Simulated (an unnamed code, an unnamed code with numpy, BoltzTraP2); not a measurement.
## MgI2: hole mobility, acoustic against temperature, fitted and tested on a withheld row

The database entry behind the starting cell has ideal inner coordinates that were not refined, so it need not match the best structure at ambient conditions.

System: MgI2, 1 Mg and 2 I in the cell, space group P-3m1. Cell as run: a = 4.140, b = 4.140, c = 6.880 Å, angles 90.0, 90.0, 120.0°, 3 atoms. From the study “MgI2: polar coupling, polarons and model mobilities”.

Method: DFT LDA, scalar-relativistic, plane waves, PAW (unnamed code). Settings shared by all rows: cutoff 420 eV. The relaxation-time mobilities include in-scattering, computed again from the inputs after a first pass without it. The continuum model cannot tell whether a carrier traps itself on a few atoms, as holes do in many halides and oxides. Two models stand side by side: the polaron model dresses the carrier and counts polar modes alone, while the relaxation-time model keeps the bare mass and adds acoustic and impurity scattering, so their mobilities need not agree. Hellwarth's formula also reads low where kT is well under the phonon energy, by about 3kT/2ħω. These are closed-form models on parabolic, isotropic bands, good for trends.

Models at n = N_ionised = 1e16 cm^-3; no intervalley or optical deformation scattering.

The table, with one value held back:

```csv
temperature (K),"hole mobility, acoustic (cm²/Vs)"
100,289.0
150,158.0
200,102.0
300,55.7
400,36.2
500,?
700,15.6
```

**Question.** Fit the rows given and predict the hole mobility, acoustic at temperature = 500 K.

**Law.** Phonon-limited mobilities often follow a power of the temperature over a limited range, a straight line of ln μ against ln T. Only rows from 200 K up are used. In symbols, ln μ = c0 + c1 ln T, with hole mobility, acoustic in cm²/Vs.

**Fit.** Least squares on 4 rows: the means are 5.88617 for ln T and 3.74535 for ln μ; the sums about the means are Sxx = 0.832076 and Sxy = -1.2473. So c1 = Sxy/Sxx = -1.499 and c0 = 3.74535 − c1 × 5.88617 = 12.569.

```csv
temperature (K),ln T,ln μ,computed,fit,computed − fit
200,5.2983,4.6250,102.0,102.19,-0.19
300,5.7038,4.0200,55.7,55.65,0.05
400,5.9915,3.5891,36.2,36.15,0.05
700,6.5511,2.7473,15.6,15.63,-0.03
```

The exponent is c1 = -1.5, so μ goes as T^-1.5 over this range. This recovers the T^(−3/2) law that the deformation-potential formula has built in.

**Prediction.** At temperature = 500 K, ln T = 6.2146, the fit gives ln μ = 3.2533, so the law predicts 25.88 cm²/Vs. The computed value is 25.9 cm²/Vs, within one unit of its last digit of the prediction. The row lies between fitted rows, so this is an interpolation.

Wall times in the study that this comes from, which may hold more runs than are used here (LDA, MgI2, 3 atoms), all on 2 threads of AMD EPYC 9R45 (Zen 5), shared host:

| program | run | k-mesh | cutoff | dense mesh | runs | wall time |
| --- | --- | --- | --- | --- | --- | --- |
| unnamed code | SCF | 6×6×4 | 420 eV | – | 1 | 0.67 s |
| unnamed code | relaxation of atoms | 6×6×4 | 420 eV | – | 3 | 2.9 to 6 s each |
| unnamed code | SCF, dense-mesh levels and bands, from a saved state | 6×6×4 | 420 eV | 18×18×8 | 1 | 5.8 s |
| unnamed code | SCF and states at listed k-points, from a saved state | 6×6×4 | 420 eV | – | 3 | 1.1 to 4.2 s each |
| BoltzTraP2 | BoltzTraP2 interpolation and integration | – | – | 18×18×8 | 1 | 3.5 s |
| unnamed code | relaxation of atoms and states at listed k-points | 6×6×4 | 420 eV | – | 6 | 2.4 to 4.5 s each |
| unnamed code | DFPT phonons | 6×6×4 | 420 eV | – | 1 | 39 s |

[Launcher and loader lines and one remark on files are left out of these logs.]

[Logs are printed without paths, hosts, clocks, repeated set-up lines and the standing remarks that a program may print on its own settings, such as how far it seeks lower states.]

[Hosts, paths, dates, database ids (printed as entryN), source tags and the programs' standing remarks are cut or masked in the printed files.]
